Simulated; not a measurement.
**Phonon-limited resistivity of NbC (Fm-3m)**

Aim: how strongly do electrons couple to phonons in NbC (Fm-3m), and what resistivity does that give?

Method: DFT PBE, scalar-relativistic, plane waves, PAW.

## 1. Set-up

The structure is cubic, space group Fm-3m (No. 225). The conventional cell has a = 4.469 Å, b = 4.469 Å, c = 4.469 Å, α = 90.00°, β = 90.00°, γ = 90.00°. Nearest to Nb lie 6 C at 2.23 Å. Nearest to C lie 6 Nb at 2.23 Å. Farther neighbours are not listed.

As a file:

```cif
data_structure
_symmetry_space_group_name_H-M 'Fm-3m'
_symmetry_Int_Tables_number 225
_cell_length_a 4.4691
_cell_length_b 4.4691
_cell_length_c 4.4691
_cell_angle_alpha 90.000
_cell_angle_beta 90.000
_cell_angle_gamma 90.000
_cell_volume 89.26
loop_
_atom_site_label
_atom_site_type_symbol
_atom_site_symmetry_multiplicity
_atom_site_Wyckoff_symbol
_atom_site_fract_x
_atom_site_fract_y
_atom_site_fract_z
_atom_site_occupancy
Nb1 Nb 4 a 0.00000 0.00000 0.00000 1
C1 C 4 b 0.50000 0.00000 0.00000 1
```

## 2. Relaxing cell and atoms

The structure is brought to rest under this functional.

The input, input.yaml:

```yaml
crystal:
  lattice:
    - [0.0, 2.23455, 2.23455]
    - [2.23455, 0.0, 2.23455]
    - [2.23455, 2.23455, 0.0]
  atoms:
    - { symbol: Nb, position: [0.0, 0.0, 0.0] }
    - { symbol: C, position: [0.5, 0.5, 0.5] }
kpoints:
  mp_grid: { grid: [12, 12, 12] }
hamiltonian:
  xc: pbe
scf:
  occupations: { method: gaussian, width: 0.1 }
output:
  forces: true
  stress: true
  eigenvalues: true
  write_density: true
  write_potential: true
  elf: true
  volumetric_format: npy
relax:
  adjacent_minimum: "off"
  f_tol: 0.005
  max_steps: 80
  cell: { stress_tol: 0.05 }
```

Command:

```sh
> dft run input.yaml --threads 4 --pin off --max-ram 10240MiB --backend cpu --events-out ev --progress --plain --runs-dir out
```

Numbers of over 12 decimals in the logs are rounded to 6 here.

The program printed:

```text
Engine: dft, aarch64-unknown-linux-gnu
Pseudopotentials: kind: paw
Pseudopotential: Nb, paw, valence charge 13, recommended cutoff 420 eV (normal), Nb.paw
Pseudopotential: C, paw, valence charge 4, recommended cutoff 420 eV (normal), C.paw
Functional definition: PBE
  parameter kappa = 0.804
  parameter beta = 0.066725
  exchange = pbe_x(kappa = kappa, mu = beta*pi^2/3)
  correlation = pbe_c(beta = beta)
Crystal: 2 atoms, lattice volume = 22.315 Å³
Basis set: ecut = 420 eV, 411 PW (Γ), exchange–correlation on 48×48×48 points (8 copies of the dense FFT grid, shifted against one another)
Bands: 13, of which v1, the nominal top of the filled ones, is band 9 counted from 1 (8 counted from 0)
Symmetry: 48 space group operations
Space group: Fm-3m (ITA 225), of the structure as read, at distance tolerance 2.8e-5 Å
k-points: 72 of 1728
Non-local potential: Nb, projectors of the file, l = 0: 3, l = 1: 2, l = 2: 2, l = 3: 1
Non-local potential: C, projectors of the file, l = 0: 2, l = 1: 2, l = 2: 1
PAW form: soft (Blöchl's): semilocal exchange-correlation on the pseudo side does not see the compensation charge
PAW one-centre angular grid: Nb, 590 points (default); XC on 64 Gauss nodes
PAW one-centre angular grid: C, 110 points (default); XC on 64 Gauss nodes
Initial density: superposition of atomic densities (neutral atoms: chi_scale 0, normalization atom), corrected by the library's trained network
Initial wavefunctions: pseudopotential atomic-orbital guess
Functional: x = pbe(κ = 0.804, μ = 0.219515), c = pbe(β = 0.066725)
SCF iter   1: F=—  HF=-4804.309479 eV  |F-HF|=—  |Δ(HF+E_count)|=         —  Δρ=4.28e-3  dr2=5.13e-3  ethr=1.77e-3  ⟨swp⟩=5.0  Hψ=4828  notcnv=0
preconditioner: auto → none  [metal: Δε(μ)=0.022 eV  Ē_g=9.391 eV  σ=0.100 eV  W_gap=0.12  n_scr=8 (ndim 8)  ℏωp=23.6 eV  f_vac=0.000  D(μ)=1.37/eV (n_scr^D=14)  sad-step TF]
SCF iter   2: F=—  HF=-4804.308836 eV  |F-HF|=—  |Δ(HF+E_count)|=   6.43e-4  Δρ=3.05e-3  dr2=2.73e-3  ethr=3.02e-5  ⟨swp⟩=1.2  Hψ=1561  notcnv=0
SCF iter   3: F=—  HF=-4804.308311 eV  |F-HF|=—  |Δ(HF+E_count)|=   5.25e-4  Δρ=4.16e-4  dr2=4.95e-5  ethr=1.61e-5  ⟨swp⟩=2.1  Hψ=1070  notcnv=0
SCF iter   4: F=—  HF=-4804.308297 eV  |F-HF|=—  |Δ(HF+E_count)|=   1.39e-5  Δρ=9.22e-5  dr2=1.37e-6  ethr=2.91e-7  ⟨swp⟩=2.9  Hψ=1553  notcnv=0
iter 5 did not close the SCF: its close was put off for the readings that it lacked (scf_convergence_deferred on its scf_iter line)
SCF iter   5: F=-4804.308297 eV  HF=-4804.308297 eV  |F-HF|=2.24e-8  |Δ(HF+E_count)|=   4.27e-7  Δρ=2.33e-5  dr2=5.03e-8  ethr=8.04e-9  ⟨swp⟩=2.1  Hψ=1453  notcnv=0
SCF iter   6: F=-4804.308297 eV  HF=-4804.308297 eV  |F-HF|=9.89e-10  |Δ(HF+E_count)|=   4.30e-8  Δρ=2.24e-6  dr2=1.30e-9  ethr=2.96e-10  ⟨swp⟩=6.5  Hψ=5228  notcnv=0
SCF 1 converged in 6 iterations: F = -4804.308297 eV  dr2 = 1.30e-9
  greatest PAW one-centre occupation: 0.998 electrons in one spin orbital (limit 2), on the Nb atom at site 0 (counted from 0), in its partial waves of l = 0
relax step   1: F+E_penalty+E_count = -4804.30829659 eV  Δ(F+E_penalty+E_count) = +0.000e0 eV  max|allowed force component| = 4.240e-30 eV/Å  Δτ_max = 0.0000 Å  P = +3.352 GPa  Ω = 22.315 Å³  (6 SCF iters, dr2 threshold 1.00e-7 eV, accepted)
Crystal: 2 atoms, lattice volume = 22.680 Å³
Basis set: ecut = 420 eV, 459 PW (Γ), exchange–correlation on 48×48×48 points (8 copies of the dense FFT grid, shifted against one another)
Initial density: handed on by an earlier stage of this run
Initial wavefunctions: those handed on with the density
iter 1 solved again at ethr=2.98e-5 eV; its pass at ethr=3.10e-3 eV (dr2=5.07e-3 eV) is discarded
SCF iter   1: F=—  HF=-4804.310743 eV  |F-HF|=—  |Δ(HF+E_count)|=         —  Δρ=4.07e-3  dr2=4.87e-3  ethr=2.98e-5  ⟨swp⟩=1.0  Hψ=5329  notcnv=0
preconditioner: auto → none  [metal: Δε(μ)=0.008 eV  Ē_g=9.224 eV  σ=0.100 eV  W_gap=0.04  n_scr=8 (ndim 8)  ℏωp=23.4 eV  f_vac=0.000  D(μ)=1.44/eV (n_scr^D=14)]
SCF iter   2: F=—  HF=-4804.309851 eV  |F-HF|=—  |Δ(HF+E_count)|=   8.91e-4  Δρ=1.64e-3  dr2=8.33e-4  ethr=2.87e-5  ⟨swp⟩=1.2  Hψ=958  notcnv=0
SCF iter   3: F=—  HF=-4804.309669 eV  |F-HF|=—  |Δ(HF+E_count)|=   1.83e-4  Δρ=2.26e-4  dr2=1.03e-5  ethr=4.90e-6  ⟨swp⟩=1.6  Hψ=1052  notcnv=0
SCF iter   4: F=—  HF=-4804.309667 eV  |F-HF|=—  |Δ(HF+E_count)|=   1.38e-6  Δρ=3.63e-5  dr2=1.88e-7  ethr=6.07e-8  ⟨swp⟩=2.2  Hψ=1181  notcnv=0
iter 5 did not close the SCF: its close was put off for the readings that it lacked (scf_convergence_deferred on its scf_iter line)
SCF iter   5: F=-4804.309668 eV  HF=-4804.309668 eV  |F-HF|=3.91e-11  |Δ(HF+E_count)|=   8.32e-8  Δρ=5.83e-6  dr2=3.84e-9  ethr=1.11e-9  ⟨swp⟩=2.8  Hψ=1534  notcnv=0
SCF iter   6: F=-4804.309668 eV  HF=-4804.309668 eV  |F-HF|=2.22e-10  |Δ(HF+E_count)|=   1.92e-9  Δρ=9.55e-7  dr2=2.67e-10  ethr=2.26e-11  ⟨swp⟩=4.6  Hψ=4452  notcnv=0
SCF 2 converged in 6 iterations: F = -4804.309668 eV  dr2 = 2.67e-10
relax step   2: F+E_penalty+E_count = -4804.30966755 eV  Δ(F+E_penalty+E_count) = -1.371e-3 eV  max|allowed force component| = 2.958e-30 eV/Å  Δτ_max = 0.0000 Å  P = -1.606 GPa  Ω = 22.680 Å³  energy of the carried Pulay correction = -5.404e-4 eV  (6 SCF iters, dr2 threshold 2.00e-7 eV, accepted)
Crystal: 2 atoms, lattice volume = 22.561 Å³
iter 1 solved again at ethr=3.11e-6 eV; its pass at ethr=3.10e-3 eV (dr2=5.28e-4 eV) is discarded
SCF iter   1: F=—  HF=-4804.310569 eV  |F-HF|=—  |Δ(HF+E_count)|=         —  Δρ=1.31e-3  dr2=5.02e-4  ethr=3.11e-6  ⟨swp⟩=1.0  Hψ=5030  notcnv=0
preconditioner: auto → none  [metal: Δε(μ)=0.011 eV  Ē_g=9.283 eV  σ=0.100 eV  W_gap=0.06  n_scr=8 (ndim 8)  ℏωp=23.5 eV  f_vac=0.000  D(μ)=1.41/eV (n_scr^D=14)]
SCF iter   2: F=—  HF=-4804.310477 eV  |F-HF|=—  |Δ(HF+E_count)|=   9.20e-5  Δρ=5.29e-4  dr2=8.61e-5  ethr=2.95e-6  ⟨swp⟩=1.2  Hψ=960  notcnv=0
SCF iter   3: F=—  HF=-4804.310456 eV  |F-HF|=—  |Δ(HF+E_count)|=   2.15e-5  Δρ=7.17e-5  dr2=1.01e-6  ethr=5.07e-7  ⟨swp⟩=1.6  Hψ=1046  notcnv=0
iter 4 did not close the SCF: its close was put off for the readings that it lacked (scf_convergence_deferred on its scf_iter line)
SCF iter   4: F=-4804.310456 eV  HF=-4804.310456 eV  |F-HF|=4.23e-10  |Δ(HF+E_count)|=   1.08e-7  Δρ=1.19e-5  dr2=1.99e-8  ethr=5.92e-9  ⟨swp⟩=2.3  Hψ=1198  notcnv=0
iter 5 did not close the SCF: its close was put off for the readings that it lacked (scf_convergence_deferred on its scf_iter line)
SCF iter   5: F=-4804.310456 eV  HF=-4804.310456 eV  |F-HF|=4.18e-11  |Δ(HF+E_count)|=   8.50e-9  Δρ=1.88e-6  dr2=3.59e-10  ethr=1.17e-10  ⟨swp⟩=2.7  Hψ=1532  notcnv=0
SCF iter   6: F=-4804.310456 eV  HF=-4804.310456 eV  |F-HF|=1.73e-11  |Δ(HF+E_count)|=  2.16e-10  Δρ=2.85e-7  dr2=2.33e-11  ethr=2.11e-12  ⟨swp⟩=4.1  Hψ=4093  notcnv=0
SCF 3 converged in 6 iterations: F = -4804.310456 eV  dr2 = 2.33e-11
relax step   3: F+E_penalty+E_count = -4804.31045578 eV  Δ(F+E_penalty+E_count) = -7.882e-4 eV  max|allowed force component| = 3.320e-30 eV/Å  Δτ_max = 0.0000 Å  P = -0.028 GPa  Ω = 22.561 Å³  energy of the carried Pulay correction = -3.644e-4 eV  (6 SCF iters, dr2 threshold 2.00e-7 eV, accepted)
Initial wavefunctions: pseudopotential atomic-orbital guess (no wavefunctions were taken with the density)
iter 1 solved again at ethr=3.15e-8 eV; its pass at ethr=3.10e-3 eV (dr2=5.35e-6 eV) is discarded
SCF iter   1: F=—  HF=-4804.310824 eV  |F-HF|=—  |Δ(HF+E_count)|=         —  Δρ=4.79e-5  dr2=8.26e-8  ethr=3.15e-8  ⟨swp⟩=3.1  Hψ=7544  notcnv=0
preconditioner: auto → none  [metal: Δε(μ)=0.006 eV  Ē_g=9.278 eV  σ=0.100 eV  W_gap=0.04  n_scr=8 (ndim 8)  ℏωp=23.5 eV  f_vac=0.000  D(μ)=1.41/eV (n_scr^D=14)]
SCF iter   2: F=—  HF=-4804.310824 eV  |F-HF|=—  |Δ(HF+E_count)|=   1.93e-7  Δρ=2.35e-5  dr2=1.56e-8  ethr=4.86e-10  ⟨swp⟩=2.3  Hψ=1270  notcnv=0
SCF iter   3: F=—  HF=-4804.310824 eV  |F-HF|=—  |Δ(HF+E_count)|=   9.78e-8  Δρ=2.13e-6  dr2=2.62e-10  ethr=9.18e-11  ⟨swp⟩=2.0  Hψ=1258  notcnv=0
iter 4 did not close the SCF: its close was put off for the readings that it lacked (scf_convergence_deferred on its scf_iter line)
SCF iter   4: F=-4804.310824 eV  HF=-4804.310824 eV  |F-HF|=1.36e-11  |Δ(HF+E_count)|=  6.30e-10  Δρ=2.44e-7  dr2=1.53e-11  ethr=1.54e-12  ⟨swp⟩=2.2  Hψ=1313  notcnv=0
iter 5 did not close the SCF: its close was put off for the readings that it lacked (scf_convergence_deferred on its scf_iter line)
SCF iter   5: F=-4804.310824 eV  HF=-4804.310824 eV  |F-HF|=9.09e-13  |Δ(HF+E_count)|=  4.55e-12  Δρ=5.45e-8  dr2=8.65e-13  ethr=1.00e-12  ⟨swp⟩=1.0  Hψ=936  notcnv=0
iter 6 did not close the SCF: its close was put off for the readings that it lacked (scf_convergence_deferred on its scf_iter line)
SCF iter   6: F=-4804.310824 eV  HF=-4804.310824 eV  |F-HF|=9.09e-13  |Δ(HF+E_count)|=    0.00e0  Δρ=7.75e-9  dr2=1.43e-14  ethr=1.00e-12  ⟨swp⟩=1.0  Hψ=936  notcnv=0
iter 7 did not close the SCF: its close was put off for the readings that it lacked (scf_convergence_deferred on its scf_iter line)
SCF iter   7: F=-4804.310824 eV  HF=-4804.310824 eV  |F-HF|=9.09e-13  |Δ(HF+E_count)|=  9.09e-13  Δρ=1.09e-9  dr2=2.69e-16  ethr=1.00e-12  ⟨swp⟩=1.0  Hψ=936  notcnv=0
SCF iter   8: F=-4804.310824 eV  HF=-4804.310824 eV  |F-HF|=9.09e-13  |Δ(HF+E_count)|=  9.09e-13  Δρ=1.88e-10  dr2=8.04e-18  ethr=1.00e-12  ⟨swp⟩=2.0  Hψ=2556  notcnv=0
SCF 4 converged in 8 iterations: F = -4804.310824 eV  dr2 = 8.04e-18
relax step   4: F+E_penalty+E_count = -4804.31082364 eV  Δ(F+E_penalty+E_count) = -3.679e-4 eV  max|allowed force component| = 2.991e-30 eV/Å  Δτ_max = 0.0000 Å  P = -0.010 GPa  Ω = 22.561 Å³  stress off target by 9.70e-3 GPa  SCF on the basis re-selected at this cell (its energy is not comparable with the rows above)  (8 SCF iters)
basis re-selected at this cell: Δ(F+E_penalty+E_count) = -3.679e-4 eV, ΔP = +0.018 GPa vs the last step (what re-selecting the basis moved, of the pressure what is left beyond the Pulay correction that the steps carried, after the strain that the cell walked since its last selection, with what the two solves' SCF thresholds leave and, on support functions, any second-order correction that the steps lacked; it is no m [...]
SCF converged after 8 iterations
Free energy (F): -4804.310824 eV
Harris-Foulkes:  -4804.310824 eV  (|F-HF|=9.09e-13)
Internal energy: -4804.303762 eV  (E = F + TS)
E sigma→0 (E₀):  -4804.307293 eV
Entropy (-TS):   -0.007062 eV (-3.531 meV/atom)
Fermi energy:    18.601216 eV
--- Per-component energies (eV) ---
  E_band       = -36.479911
  E_kinetic    = 483.846041
  E_local      = -707.201051  (includes V_loc(G=0)·N_el)
  E_nonlocal   = 143.759908
  E_hartree    = 214.964872
  E_xc         = -224.984802
  E_vxc        = -274.410212  (∫ρ·V_xc dr)
  E_paw        = -3171.281231  (= ΣΔE_a)
  E_vpaw       = -112.404359  (= ΣTr[D̂ρ^β])
  E_aug_tail   = 0.000018  (compensation charges beyond the density's cutoff)
  E_ewald      = -1543.407517
  E_smearing   = -0.007062  (= −TS)
  E_closure    = -0.000000  (closes the sum)
  Σ components = -4804.310824   (vs F -4804.310824, Δ=0.00e0)
--- Forces (eV/Å), atoms counted from 1 ---
  atom   1  Nb    -0.00000000     0.00000000     0.00000000
  atom   2  C      0.00000000    -0.00000000    -0.00000000
  max |Σ_I F_I| component: 4.01e-30 eV/Å
--- Stress (GPa, compression-positive) ---
       -0.009702      -0.000000      -0.000000
       -0.000000      -0.009702      -0.000000
       -0.000000      -0.000000      -0.009702
  P = ⅓ Tr σ = -0.0097 GPa (-0.097 kbar)
--- Band table (eV; the first three rows and the last of 72) ---
  k-point 0: bands = [... 5 lower, 17.2830, 17.2830, 17.2830, 18.3533, 18.3533, 18.3533, 18.9193, 18.9193]
  k-point 1: bands = [... 5 lower, 16.5509, 16.8889, 16.8889, 17.7432, 17.7432, 18.7481, 20.2664, 20.2664]
  k-point 2: bands = [... 5 lower, 15.2827, 15.7655, 15.7655, 18.1076, 18.1076, 19.2185, 22.0168, 22.0168]
  k-point 71: bands = [... 5 lower, 13.9793, 14.2208, 14.2208, 20.0892, 20.0892, 21.7588, 23.6950, 23.8595]
--- Relaxed structure (3 steps of the walk, 3 accepted, 1 SCFs on fresh bases) ---
  F+E_penalty+E_count = -4804.31082364 eV   max|allowed force component| = 2.991e-30 eV/Å   (the final SCF, on the basis selected at the relaxed cell)
  cell:  # Å, volume = 22.5608 Å³
    - [0.0, 2.242719, 2.242719]
    - [2.242719, 0, 2.242719]
    - [2.242719, 2.242719, 0]
  atoms:
    - { symbol: Nb, position: [0, 0, 0] }
    - { symbol: C, position: [0.5, 0.5, 0.5] }
```

Run time: 1.7 s. Hardware: 4 threads of Arm Neoverse V2, shared host; peak memory 0.31 GiB; 5.7 s of CPU time.

The steps of the relaxation:

```tsv
step	energy less that of the first step (eV)	largest force component (eV/Å)	pressure (GPa)	volume (Å³)
1	0.0000	0.0000	3.35	22.32
2	-0.0014	0.0000	-1.61	22.68
3	-0.0022	0.0000	-0.03	22.56
4*	-0.0025	0.0000	-0.01	22.56
```

Relaxation steps marked * repeat the geometry before them on a plane-wave basis chosen anew for their cell, so energy and pressure can jump there.

Forces are held to the 48 operations that the run works with; a distortion that breaks them can't arise in this run.

```tsv
conventional cell, symmetrised	before	after	change
a (Å)	4.469	4.485	+0.4 %
b (Å)	4.469	4.485	+0.4 %
c (Å)	4.469	4.485	+0.4 %
volume (Å³/atom)	11.16	11.28	+1.1 %
```

Final coordinates:

```cif
data_structure
_symmetry_space_group_name_H-M 'P 1'
_symmetry_Int_Tables_number 1
_cell_length_a 3.1717
_cell_length_b 3.1717
_cell_length_c 3.1717
_cell_angle_alpha 60.000
_cell_angle_beta 60.000
_cell_angle_gamma 60.000
_cell_volume 22.56
loop_
_atom_site_label
_atom_site_type_symbol
_atom_site_fract_x
_atom_site_fract_y
_atom_site_fract_z
_atom_site_occupancy
Nb1 Nb 0.00000 0.00000 0.00000 1
C2 C 0.50000 0.50000 0.50000 1
```

This step gave:

| Property | Result |
| --- | --- |
| pressure | -0.009702 GPa |
| volume per atom | 11.28 Å³ |
| metallic on mesh | yes |
| gap on the k-mesh | 0 eV |

Valence density in the ac plane of the conventional cell at fractional y = 0.000, with atoms of Nb and C within 0.2 Å of it. It is the smooth field of the valence electrons, not physical close to the nuclei.

Values in e/Å³, 14 rows by 14 columns, each cell a mean:
```
5.0 4.5 1.9 0.6 0.6 1.1 1.6 1.7 1.4 0.8 0.5 1.0 3.3 5.0
3.7 2.5 0.9 0.4 0.4 0.7 1.1 1.2 0.9 0.6 0.4 0.5 1.7 3.3
1.2 0.8 0.4 0.3 0.3 0.4 0.6 0.7 0.5 0.4 0.3 0.3 0.5 1.0
0.6 0.4 0.3 0.2 0.3 0.4 0.6 0.7 0.5 0.3 0.2 0.3 0.4 0.5
0.9 0.7 0.4 0.3 0.4 0.9 1.9 2.2 1.4 0.6 0.3 0.4 0.6 0.8
1.6 1.2 0.7 0.4 0.8 2.5 4.5 4.8 3.7 1.4 0.5 0.5 0.9 1.4
1.7 1.6 0.9 0.6 1.2 3.7 5.0 4.7 4.8 2.2 0.7 0.7 1.2 1.7
1.7 1.4 0.8 0.5 1.0 3.3 5.0 5.0 4.5 1.9 0.6 0.6 1.1 1.6
1.2 0.9 0.6 0.4 0.5 1.7 3.3 3.7 2.5 0.9 0.4 0.4 0.7 1.1
0.7 0.5 0.4 0.3 0.3 0.5 1.0 1.2 0.8 0.4 0.3 0.3 0.4 0.6
0.7 0.5 0.3 0.2 0.3 0.4 0.5 0.6 0.4 0.3 0.2 0.3 0.4 0.6
2.2 1.4 0.6 0.3 0.4 0.6 0.8 0.9 0.7 0.4 0.3 0.4 0.9 1.9
4.8 3.7 1.4 0.5 0.5 0.9 1.4 1.6 1.2 0.7 0.4 0.8 2.5 4.5
4.7 4.8 2.2 0.7 0.7 1.2 1.7 1.7 1.6 0.9 0.6 1.2 3.7 5.0
```
Columns run along a (4.5 Å), rows up along c (4.5 Å), edges of the conventional cell, whose origin can differ from the input's. Atoms in or near the plane, at fractional coordinates: Nb at (0.00, 0.00), Nb at (0.50, 0.50), C at (0.50, 0.00), C at (0.00, 0.50).

ELF in the ac plane of the conventional cell at fractional y = 0.000, with atoms of Nb and C within 0.2 Å of it. It is the smooth field of the valence electrons, not physical close to the nuclei.

Ten even steps from '0' (0.13) to '9' (0.76), each cell a mean:
```
59726942793396
98416999983169
42014667652013
33321122111233
99730477621589
69932898961697
06934952872792
27933965972694
99831699841699
76520134201466
21112333332112
76215899973047
89616976993289
28727920693495
```
Columns run along a (4.5 Å), rows up along c (4.5 Å), edges of the conventional cell, whose origin can differ from the input's. Atoms in or near the plane, at fractional coordinates: Nb at (0.00, 0.00), Nb at (0.50, 0.50), C at (0.50, 0.00), C at (0.00, 0.50).

Electrostatic potential energy in the ac plane of the conventional cell at fractional y = 0.000, with atoms of Nb and C within 0.2 Å of it. With pseudopotentials it is smooth inside the atoms' cores, unlike the true potential.

Ten even steps from '_' (-68 eV) to '@' (18 eV), each cell a mean:
```
__..++%%@@##--..++%%@@##--__
::==##@@@@@@##**%%@@@@%%++--
####@@@@@@@@@@@@@@@@@@@@%%##
@@@@@@@@@@@@%%%%@@@@@@@@@@@@
%%@@@@@@@@##++++**%%@@@@@@%%
==**@@@@##==....::**@@@@%%++
__==%%@@##::____..++%%@@**..
..++%%@@##--____..++%%@@##--
**%%@@@@%%++--::==##@@@@@@##
@@@@@@@@@@%%######@@@@@@@@@@
%%@@@@@@@@@@@@@@@@@@@@@@@@%%
++**%%@@@@@@%%%%@@@@@@@@##++
..::**@@@@%%++==**@@@@##==..
__..++%%@@**..__==%%@@##::__
```
Columns run along a (4.5 Å; values clipped at the 3rd and 97th percentile), rows up along c (4.5 Å), edges of the conventional cell, whose origin can differ from the input's. Atoms in or near the plane, at fractional coordinates: Nb at (0.00, 0.00), Nb at (0.50, 0.50), C at (0.50, 0.00), C at (0.00, 0.50).

The largest force is now zero by symmetry and the largest stress component 0.0097 GPa, small enough for phonons.

(Continued in part 2 of 4.)

[Logs are printed without paths, hosts, clocks, repeated set-up lines and the standing remarks that a program may print on its own settings, such as how far it seeks lower states.]

[Hosts, paths, dates, database ids (printed as entryN), source tags and the programs' standing remarks are cut or masked in the printed files.]
